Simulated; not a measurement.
# Angle-resolved view of monolayer MgIn2Se4, part 2 of 4

How far below the vacuum do the levels of monolayer MgIn2Se4 lie, and where along the normal do they sit?

DFT, PBEsol, plane-wave PAW, default files, scalar-relativistic (the session's first sound run).

So far, ionisation potential, upper face (eV): step 3 (relaxing the atoms) 5.37.

### 4. Layer-resolved bands, DOS and potential (continued)

A(k,E), total over k along the path and E. Zero: valence-band maximum.

Ten even steps from '_' (0.0 eV⁻¹) to '@' (5.8 eV⁻¹), each cell a mean:
```
......::====++++--::**######**--------::::........::::::::..
----==++==--::--**##==::::::--++--::______..::::..____..::--
==--::::::----::..__..::::::::..::--==--::::......::--======
======------::______________________..::::--::::::::----====
__....::::::--==::______________..::::::::::::::--====::..__
________________::--..______..----::::----======--..________
__________________..----::--==..____________________________
______________________::--::________________________________
________________..::::--====::::::::::....__________________
________..::--==++==++++++++++==::......::::::::::::..______
----==============++************######--::....__..::--==----
**++==--====--++####%%@@@@@@@@####++--++**##******++====++**
====++++====****++++==::::::==++--==########%%##**==++++====
::......==**++==++--....____..--++==--::::::--==++**++::::::
****%%@@##++++--..________________--++==--::......::==******
##**==--::..__________________________::==++++==++++++++####
__________________..............____________________________
____________::::::::..........::::::::______________________
::::::--====--::::::::::::::::::::::--====::..______......::
------..________________________________..::==========------
____________________________________________________________
____________________________________________________________
```
Columns: k along the path (Å⁻¹) from 0 to 2.42; rows upwards: E (eV) from -7.30 to 4.87.

A(k,E), top over k along the path and E. Zero: valence-band maximum.

Ten even steps from '_' (0.01 eV⁻¹) to '@' (2.64 eV⁻¹), each cell a mean:
```
......::========::..==******==::......______________..::....
::::--==--::::--++++::______::==--..__________________..::::
----::::::----::______........__::----::::........::::==----
------::::::::______________________..::::::::::..::::::----
____....::::----::______________..::::::::....::::==--::..__
________________::--..______..----::::::----====--..________
__________________..----::----..____________________________
______________________::--::________________________________
____________________________________________________________
____________________________________________________________
....................::--==--::::::::::....__________........
::........::..::==**%%@@@@@@%%**++--..::::::::::::::......::
--====----::==++==++==......--++::--****####****==----====--
....__..--++----==::..______..::==--::....::--==++++--......
::::==**==----::__________________::--::....______..--==::::
++==--....____________________________................::==++
__________________..............____________________________
____________::::::..............::::::______________________
::::::--==--::......................::--==::..______........
----::..__________________________________::==========------
____________________________________________________________
____________________________________________________________
```
Columns: k along the path (Å⁻¹) from 0 to 2.42; rows upwards: E (eV) from -7.30 to 4.87.

A(k,E), middle over k along the path and E. Zero: valence-band maximum.

Ten even steps from '0' (0.00 eV⁻¹) to '9' (1.65 eV⁻¹), each cell a mean:
```
110011111143234223444211231111
111211012322322310001233200011
111001100012222001111000001111
221111000000000000011111111122
000000110000000000000011111100
000000000100000100000111100000
000000000001011000000000000000
000000000000000000000000000000
000000001235653333221100000000
000023466678887521122333332000
345555545786567899842110123443
654444455321111342267888754456
112333322111111112222233233211
111112332110001123210111123211
888765320000000001342110011478
543331000000000000025677777655
000000000000000000000000000000
000000011100000111000000000000
000111111122222111111000000000
000000000000000000000011111000
000000000000000000000000000000
000000000000000000000000000000
```
Columns: k along the path (Å⁻¹) from 0 to 2.42; rows upwards: E (eV) from -7.30 to 4.87.

Peaks of A(k,E) at the labelled points: for each region the eleven nearest the zero at most, each over 6 % of that point's highest, and the highest may be left out; weight and spread sum the levels within three half widths or 0.3 eV, so near peaks share levels. Peaks of the spectral function, the first 40 of 90 rows:

| point | weight on | E (eV) | A (1/eV) | weight near the peak | rms spread of levels (eV) |
| --- | --- | --- | --- | --- | --- |
| K | total | -5.74 | 7.939 | 2 | 0 |
| K | total | -3.72 | 8.52 | 3 | 0.101 |
| K | total | -3.5 | 5.278 | 3 | 0.101 |
| K | total | -3.06 | 8.298 | 2 | 0 |
| K | total | -2.32 | 4.335 | 1 | 0 |
| K | total | -1.9 | 4.346 | 1 | 0 |
| K | total | -1.28 | 9.955 | 3 | 0.042 |
| K | total | 2.84 | 7.971 | 2 | 0 |
| K | total | 3.78 | 8.087 | 2 | 0 |
| K | total | 4.38 | 4.175 | 1 | 0 |
| K | top | -5.74 | 3.543 | 0.894 | 0 |
| K | top | -3.72 | 3.516 | 0.915 | 0.042 |
| K | top | -3.06 | 1.417 | 0.334 | 0 |
| K | top | -2.32 | 1.486 | 0.347 | 0 |
| K | top | -1.9 | 1.922 | 0.464 | 0 |
| K | top | -1.28 | 1.327 | 0.41 | 0.044 |
| K | top | 2.84 | 2.885 | 0.724 | 0 |
| K | top | 3.78 | 3.279 | 0.814 | 0 |
| K | top | 4.38 | 1.163 | 0.273 | 0 |
| K | middle | -5.74 | 0.567 | 0.141 | 0 |
| K | middle | -3.5 | 2.366 | 0.655 | 0.077 |
| K | middle | -3.06 | 3.158 | 0.771 | 0 |
| K | middle | -2.32 | 0.474 | 0.1 | 0 |
| K | middle | -1.9 | 0.313 | 0.055 | 0 |
| K | middle | -1.28 | 3.248 | 0.964 | 0.041 |
| K | middle | 2.84 | 1.013 | 0.254 | 0 |
| K | middle | 3.78 | 0.785 | 0.191 | 0 |
| K | middle | 4.38 | 0.88 | 0.216 | 0 |
| Γ | total | -4.54 | 4.038 | 1 | 0 |
| Γ | total | -2.26 | 4.137 | 1 | 0 |
| Γ | total | -1.28 | 15.86 | 4 | 0.01 |
| Γ | total | -0.94 | 5.256 | 1 | 0 |
| Γ | total | -0.58 | 8.511 | 2 | 0 |
| Γ | total | -0.02 | 8.261 | 2 | 0 |
| Γ | total | 0.76 | 4.324 | 1 | 0 |
| Γ | total | 1.12 | 4.26 | 1 | 0 |
| Γ | total | 3.36 | 4.043 | 1 | 0 |
| Γ | total | 4.26 | 4.236 | 1 | 0 |
| Γ | top | -5.34 | 1.151 | 0.284 | 0 |
| Γ | top | -4.54 | 1.576 | 0.392 | 0 |

The DOS has structure finer than the step of the table below, so its rows give means over 0.5 eV, whole bins alone (the curve runs from -16.5 to 4.57 eV). Peaks (eV: height): total -14.33: 50.3, -12.03: 8.82, -2.83: 8.81, -1.53: 8.84; Se 4p -2.83: 6.47, -2.03: 7.19, -1.53: 7.92, -0.63: 5.39; Se 4s -14.63: 1.91, -12.93: 1.96, -12.03: 6.24, -11.43: 6.29; In 5p -2.83: 1.71, -2.33: 1.10, 3.27: 1.97, 3.77: 4.59; In 5s -5.73: 2.86, -5.33: 1.65, -4.63: 0.594, 2.47: 1.79.

* holds the states left over by the projection beside any projected weight of its own. Table of DOS by E, zero at the valence-band maximum; means over each step; 7 of 8 lines; values in states/eV/cell:

| E (eV) | total | Se 4p | Se 4s | In 5p | In 5s | In 4d | Mg 3s |
| --- | --- | --- | --- | --- | --- | --- | --- |
| -15.5 | 0 | 0 | 0 | 0 | 0 | 0 | 0 |
| -15.0 | 1.16 | 0.00638 | 0.141 | 0.0197 | 0.00195 | 0.988 | 2.0e-4 |
| -14.5 | 28.7 | 0.176 | 1.11 | 0.130 | 0.0321 | 27.3 | 0.0130 |
| -14.0 | 10.1 | 0.0351 | 0.0164 | 0.00311 | 0.00131 | 10.1 | 3.9e-4 |
| -13.5 | 0.0648 | 7.5e-4 | 0.0474 | 0.00205 | 0.0123 | 6.0e-4 | 0.00149 |
| -13.0 | 1.43 | 0.0216 | 0.983 | 0.109 | 0.205 | 0.0926 | 0.0207 |
| -12.5 | 2.90 | 0.0351 | 1.94 | 0.327 | 0.203 | 0.331 | 0.0507 |
| -12.0 | 5.93 | 0.0430 | 4.24 | 0.645 | 0.117 | 0.699 | 0.180 |
| -11.5 | 5.13 | 0.0354 | 4.22 | 0.408 | 0.116 | 0.295 | 0.0458 |
| -11.0 | 0.537 | 0.00242 | 0.445 | 0.0450 | 0.0120 | 0.0291 | 0.00193 |
| -10.5 | 0 | 0 | 0 | 0 | 0 | 0 | 0 |
| -10.0 | 0 | 0 | 0 | 0 | 0 | 0 | 0 |
| -9.5 | 0 | 0 | 0 | 0 | 0 | 0 | 0 |
| -9.0 | 0 | 0 | 0 | 0 | 0 | 0 | 0 |
| -8.5 | 0 | 0 | 0 | 0 | 0 | 0 | 0 |
| -8.0 | 0 | 0 | 0 | 0 | 0 | 0 | 0 |
| -7.5 | 0 | 0 | 0 | 0 | 0 | 0 | 0 |
| -7.0 | 0 | 0 | 0 | 0 | 0 | 0 | 0 |
| -6.5 | 0 | 1.7e-5 | 0 | 0 | 1.4e-5 | 0 | 0 |
| -6.0 | 1.60 | 0.785 | 0.0396 | 0.0713 | 0.677 | 0.00314 | 0.00513 |
| -5.5 | 4.34 | 2.14 | 0.220 | 0.155 | 1.74 | 0.0114 | 0.0489 |
| -5.0 | 1.38 | 0.649 | 0.141 | 0.0413 | 0.516 | 0.00440 | 0.0151 |
| -4.5 | 0.687 | 0.297 | 0.110 | 0.0234 | 0.249 | 0.00105 | 1.8e-5 |
| -4.0 | 0.722 | 0.522 | 0.00803 | 0.109 | 0.00223 | 0.00278 | 0.0730 |
| -3.5 | 5.06 | 3.75 | 0.0720 | 0.752 | 0.0297 | 0.0182 | 0.396 |
| -3.0 | 5.83 | 4.25 | 0.130 | 1.18 | 0.0928 | 0.0245 | 0.0893 |
| -2.5 | 4.37 | 3.31 | 0.103 | 0.722 | 0.0898 | 0.0265 | 0.0768 |
| -2.0 | 7.03 | 6.02 | 0.100 | 0.707 | 0.0301 | 0.0397 | 0.0563 |
| -1.5 | 6.85 | 6.13 | 0.0615 | 0.407 | 0.0666 | 0.0356 | 0.0299 |
| -1.0 | 5.13 | 4.67 | 0.0720 | 0.197 | 0.0530 | 0.0229 | 0.0228 |
| -0.5 | 3.25 | 3.07 | 0.0277 | 0.0627 | 0.0119 | 0.00911 | 0.0146 |
| 0.0 | 1.75 | 1.71 | 1.9e-4 | 0.0155 | 7.2e-5 | 0.00403 | 1.5e-6 |
| 0.5 | 0.0610 | 0.0241 | 0.00702 | 0.00583 | 0.0211 | 0 | 0.00186 |
| 1.0 | 0.157 | 0.0397 | 0.0227 | 0.0305 | 0.0581 | 0 | 0.00211 |
| 1.5 | 0.492 | 0.195 | 0.0385 | 0.0546 | 0.180 | 4.2e-4 | 0.00548 |
| 2.0 | 2.52 | 0.903 | 0.175 | 0.438 | 0.841 | 0.00233 | 0.0261 |
| 2.5 | 3.77 | 1.65 | 0.137 | 0.344 | 1.38 | 0.00485 | 0.0391 |
| 3.0 | 2.82 | 0.994 | 0.138 | 0.806 | 0.554 | 0.00474 | 0.0809 |
| 3.5 | 3.24 | 0.747 | 0.177 | 1.67 | 0.142 | 0.00585 | 0.112 |
| 4.0 | 3.04 | 0.641 | 0.110 | 1.62 | 0.111 | 0.00441 | 0.106 |

Simulated valence spectra by photon energy, shown to 13 eV, since a deeper line would dwarf them at some energies; the 100 % can be that line's tail at the edge; this run's widths, added to any smearing of the DOS itself: Gaussian 0.45 eV, Lorentzian 0.05 eV plus 0.03 an eV of depth. Intensity against binding energy, zero at the valence-band maximum; values in % of the maximum within 13 eV:

| binding energy (eV) | 21.2 eV | 100 eV | 1486.7 eV | 5950 eV |
| --- | --- | --- | --- | --- |
| -1.0 | 0.585 | 0.594 | 0.942 | 0.580 |
| -0.5 | 1.63 | 0.960 | 2.17 | 1.47 |
| 0.0 | 14.1 | 4.40 | 17.3 | 12.6 |
| 0.5 | 29.4 | 11.4 | 33.1 | 24.0 |
| 1.0 | 55.3 | 28.4 | 54.2 | 38.4 |
| 1.5 | 82.2 | 48.1 | 72.2 | 49.2 |
| 2.0 | 99.5 | 67.6 | 76.7 | 50.2 |
| 2.5 | 67.8 | 47.7 | 53.7 | 36.6 |
| 3.0 | 63.9 | 42.8 | 54.6 | 38.7 |
| 3.5 | 41.8 | 24.3 | 41.7 | 30.3 |
| 4.0 | 12.9 | 8.36 | 14.0 | 10.4 |
| 4.5 | 7.06 | 8.88 | 10.3 | 10.2 |
| 5.0 | 13.7 | 17.3 | 19.5 | 20.0 |
| 5.5 | 28.8 | 32.6 | 36.7 | 37.5 |
| 6.0 | 15.7 | 17.1 | 19.3 | 19.0 |
| 6.5 | 2.19 | 3.28 | 4.06 | 3.29 |
| 7.0 | 0.823 | 2.05 | 2.74 | 1.84 |
| 7.5 | 0.486 | 1.92 | 2.67 | 1.64 |
| 8.0 | 0.334 | 2.05 | 2.90 | 1.72 |
| 8.5 | 0.249 | 2.35 | 3.35 | 1.99 |
| 9.0 | 0.195 | 2.83 | 4.06 | 2.48 |
| 9.5 | 0.158 | 3.59 | 5.17 | 3.34 |
| 10.0 | 0.131 | 4.88 | 7.12 | 5.06 |
| 10.5 | - | 7.60 | 11.6 | 9.81 |
| 11.0 | - | 17.4 | 31.6 | 35.2 |
| 11.5 | - | 45.6 | 74.4 | 86.9 |
| 12.0 | - | 94.8 | 99.0 | 99.6 |
| 12.5 | - | 83.7 | 81.4 | 70.7 |

Maxima picked by a test of local sharpness, so broad peaks and shoulders can be missing; peaks within 0.45 eV of a curve's cut are left out. Valence peaks, by row:

| photon energy (eV) | binding energy (eV) | height (% of the maximum within 13 eV) | main shell | its share (%) |
| --- | --- | --- | --- | --- |
| 21.2 | 5.601 | 30.27 | Se 4p | 98.57 |
| 21.2 | 2.851 | 69.15 | Se 4p | 96.05 |
| 21.2 | 2.051 | 100 | Se 4p | 98.09 |
| 100 | 14.35 | 542.4 | In 4d | 97.32 |
| 100 | 12.15 | 100 | Se 4s | 73.07 |
| 100 | 5.601 | 33.5 | Se 4p | 57.11 |
| 100 | 2.801 | 47.19 | Se 4p | 86.55 |
| 100 | 2.051 | 68.52 | Se 4p | 91.54 |
| 1487 | 14.35 | 857.9 | In 4d | 98.65 |
| 1487 | 12.05 | 100 | Se 4s | 57.59 |
| 1487 | 5.601 | 37.56 | Se 4p | 55.42 |
| 1487 | 2.851 | 58.33 | Se 4p | 83.46 |
| 1487 | 2.001 | 77.01 | Se 4p | 90.12 |
| 5950 | 14.35 | 281.9 | In 4d | 94.5 |
| 5950 | 11.95 | 100 | Se 4s | 84.27 |
| 5950 | 5.601 | 38.25 | In 5s | 51.96 |
| 5950 | 2.851 | 41.31 | Se 4p | 74.45 |
| 5950 | 1.951 | 50.38 | Se 4p | 86.37 |

From the valence-band maximum. The planar mean, electrostatic potential by z:

| z (Å) | planar mean, electrostatic potential (eV) |
| --- | --- |
| 0 | 5.37 |
| 1 | 5.37 |
| 2 | 5.37 |
| 3 | 5.37 |
| 4 | 5.37 |
| 5 | 5.36 |
| 6 | 5.03 |
| 7 | -0.203 |
| 8 | -5.46 |
| 9 | -5.92 |
| 10 | 3.06 |
| 11 | -0.343 |
| 12 | -2.90 |
| 13 | -3.43 |
| 14 | -0.595 |
| 15 | 3.28 |
| 16 | -4.97 |
| 17 | -6.51 |
| 18 | -0.987 |
| 19 | 4.86 |
| 20 | 5.35 |
| 21 | 5.37 |
| 22 | 5.37 |
| 23 | 5.37 |
| 24 | 5.37 |

The intensity has structure finer than the step of the table below, so its rows give means over 1 eV, whole bins alone (the curve runs from -16.5 to 1.47 eV). Peaks (eV: height): Se K-beta valence -1.8: 100.0; Se K-beta valence, E along x -1.7: 100; Se K-beta valence, E along y -1.7: 100; Se K-beta valence, E along z -1.9: 101; Se L3-N1 -11.8: 99.9.

Shapes are the site's partial DOS without matrix elements, which overweights lines from ligand s bands. The intensity by emission energy less the core level's binding energy, zero at the valence-band maximum; means over each step; values in % of the unpolarised maximum:

| emission energy less the core level's binding energy (eV) | Se K-beta valence | Se K-beta valence, E along x | Se K-beta valence, E along y | Se K-beta valence, E along z | Se L3-N1 | Mg L2,3 |
| --- | --- | --- | --- | --- | --- | --- |
| -16 | 1.69 | 1.62 | 1.62 | 1.83 | 7.08 | 0.232 |
| -15 | 2.25 | 2.13 | 2.13 | 2.50 | 17.0 | 1.06 |
| -14 | 2.67 | 2.56 | 2.56 | 2.90 | 25.7 | 1.71 |
| -13 | 2.90 | 2.81 | 2.81 | 3.07 | 53.0 | 6.73 |
| -12 | 3.28 | 3.20 | 3.20 | 3.43 | 93.9 | 25.0 |
| -11 | 3.76 | 3.70 | 3.70 | 3.88 | 60.3 | 4.79 |
| -10 | 4.62 | 4.57 | 4.57 | 4.71 | 18.8 | 0.685 |
| -9 | 6.21 | 6.15 | 6.15 | 6.32 | 8.06 | 0.331 |
| -8 | 9.18 | 9.10 | 9.10 | 9.36 | 4.70 | 0.255 |
| -7 | 15.3 | 15.1 | 15.1 | 15.6 | 3.64 | 0.326 |
| -6 | 26.4 | 25.8 | 25.8 | 27.8 | 5.05 | 3.30 |
| -5 | 38.0 | 36.4 | 36.4 | 41.0 | 6.32 | 6.44 |
| -4 | 56.0 | 55.0 | 55.0 | 58.0 | 4.40 | 37.5 |
| -3 | 81.9 | 81.3 | 81.3 | 83.3 | 4.92 | 40.4 |
| -2 | 98.0 | 97.7 | 97.7 | 98.7 | 4.40 | 13.8 |
| -1 | 87.9 | 91.5 | 91.5 | 80.7 | 3.07 | 6.56 |
| 0 | 55.6 | 61.3 | 61.3 | 44.0 | 1.40 | 0.649 |

Window up to 4.6 eV. Shell moments, by row:

| element | shell | occupied states an atom | centre of occupied part (eV) | rms width of occupied part (eV) | centre up to the window's top (eV) | rms width up to the window's top (eV) |
| --- | --- | --- | --- | --- | --- | --- |
| Se | 4s | 1.78 | -11.55 | 2.471 | -10.63 | 4.285 |
| Se | 4p | 4.708 | -2.383 | 1.808 | -1.712 | 2.451 |
| In | 5s | 1.065 | -6.325 | 2.922 | -2.486 | 4.894 |
| In | 5p | 1.533 | -5.371 | 4.35 | -0.9882 | 5.447 |
| In | 4d | 9.988 | -14.23 | 0.9731 | -14.22 | 1.063 |
| Mg | 3s | 0.571 | -5.717 | 4.084 | -1.921 | 5.685 |
| Mg | 3p* | 0.2934 | -2.392 | 2.084 | 2.303 | 2.775 |

Shapes are the site's partial DOS without matrix elements, which overweights lines from ligand s bands. Emission peaks, by row:

| line | energy (eV) | height (%) |
| --- | --- | --- |
| Se K-beta valence | -1.801 | 100 |
| Se K-beta valence, E along x | -1.701 | 100.1 |
| Se K-beta valence, E along y | -1.701 | 100.1 |
| Se K-beta valence, E along z | -1.951 | 100.6 |
| Se L3-N1 | -11.85 | 100 |
| Se L3-N1 | -5.301 | 6.82 |
| Mg L2,3 | -12.05 | 32.52 |
| Mg L2,3 | -5.351 | 13.56 |
| Mg L2,3 | -3.551 | 100 |
| Mg L2,3 | -2.751 | 33.91 |
| Mg L2,3 | -1.851 | 15.56 |
| Mg L2,3 | -0.7006 | 7.073 |

The spectra weight each projected shell by its atomic cross section (Dirac–Hartree–Slater) and angular factor, for unpolarised light with the analyser at 54.7° from the beam. Broadening, on top of any smearing of the DOS itself: a Gaussian of 0.45 eV and a Lorentzian of 0.05 eV plus 0.03 times the binding energy (full widths), Fermi edge at 77 K. Each atom is damped by exp[−depth/(λ cos θ)], θ = 75° from the normal, λ from the universal curve. Curves are cut 10 eV under the photon energy, above any shell that the free atom's threshold puts out of reach, or at the lower edge of the window: 10.5 eV at 21.2 eV, 16.6 eV at 100 eV, 16.6 eV at 1486.7 eV and 16.6 eV at 5950 eV. A star in tables and legends marks shells that hold the states left over by the projection (0.6 % of the filled ones), a stand-in for orbitals that the files don't project on. Dipole terms alone, which is rough above 3 keV; no background, satellites or final-state effects.

Share of each shell in the spectrum's area (%), by photon energy:

| shell | 21.2 eV | 100 eV | 1486.7 eV | 5950 eV |
| --- | --- | --- | --- | --- |
| Se 4s | 0.0 | 14.8 | 9.0 | 26.7 |
| Se 4p | 97.8 | 15.8 | 15.2 | 20.1 |
| In 5s | 0.0 | 1.4 | 1.3 | 4.4 |
| In 5p | 2.1 | 0.6 | 0.9 | 1.9 |
| In 4d | 0.0 | 67.4 | 73.5 | 46.7 |

Cost of the run (SCF, states at listed k-points, fields at the nuclei and DOS, PBEsol, MgIn2Se4, 7 atoms, k-mesh 6×6×1, cutoff 420 eV): 16 s of wall time on 4 threads of Arm Neoverse V1, shared host.

[end of part 2 of 4]

[Logs are printed without paths, hosts, clocks, repeated set-up lines and the standing remarks that a program may print on its own settings, such as how far it seeks lower states.]

[Hosts, paths, dates, database ids (printed as entryN), source tags and the programs' standing remarks are cut or masked in the printed files.]

[Maps of the electrostatic potential energy from the program leave out the sawtooth potential of an applied field or a dipole correction, so their vacuum need not be flat; work functions include it.]
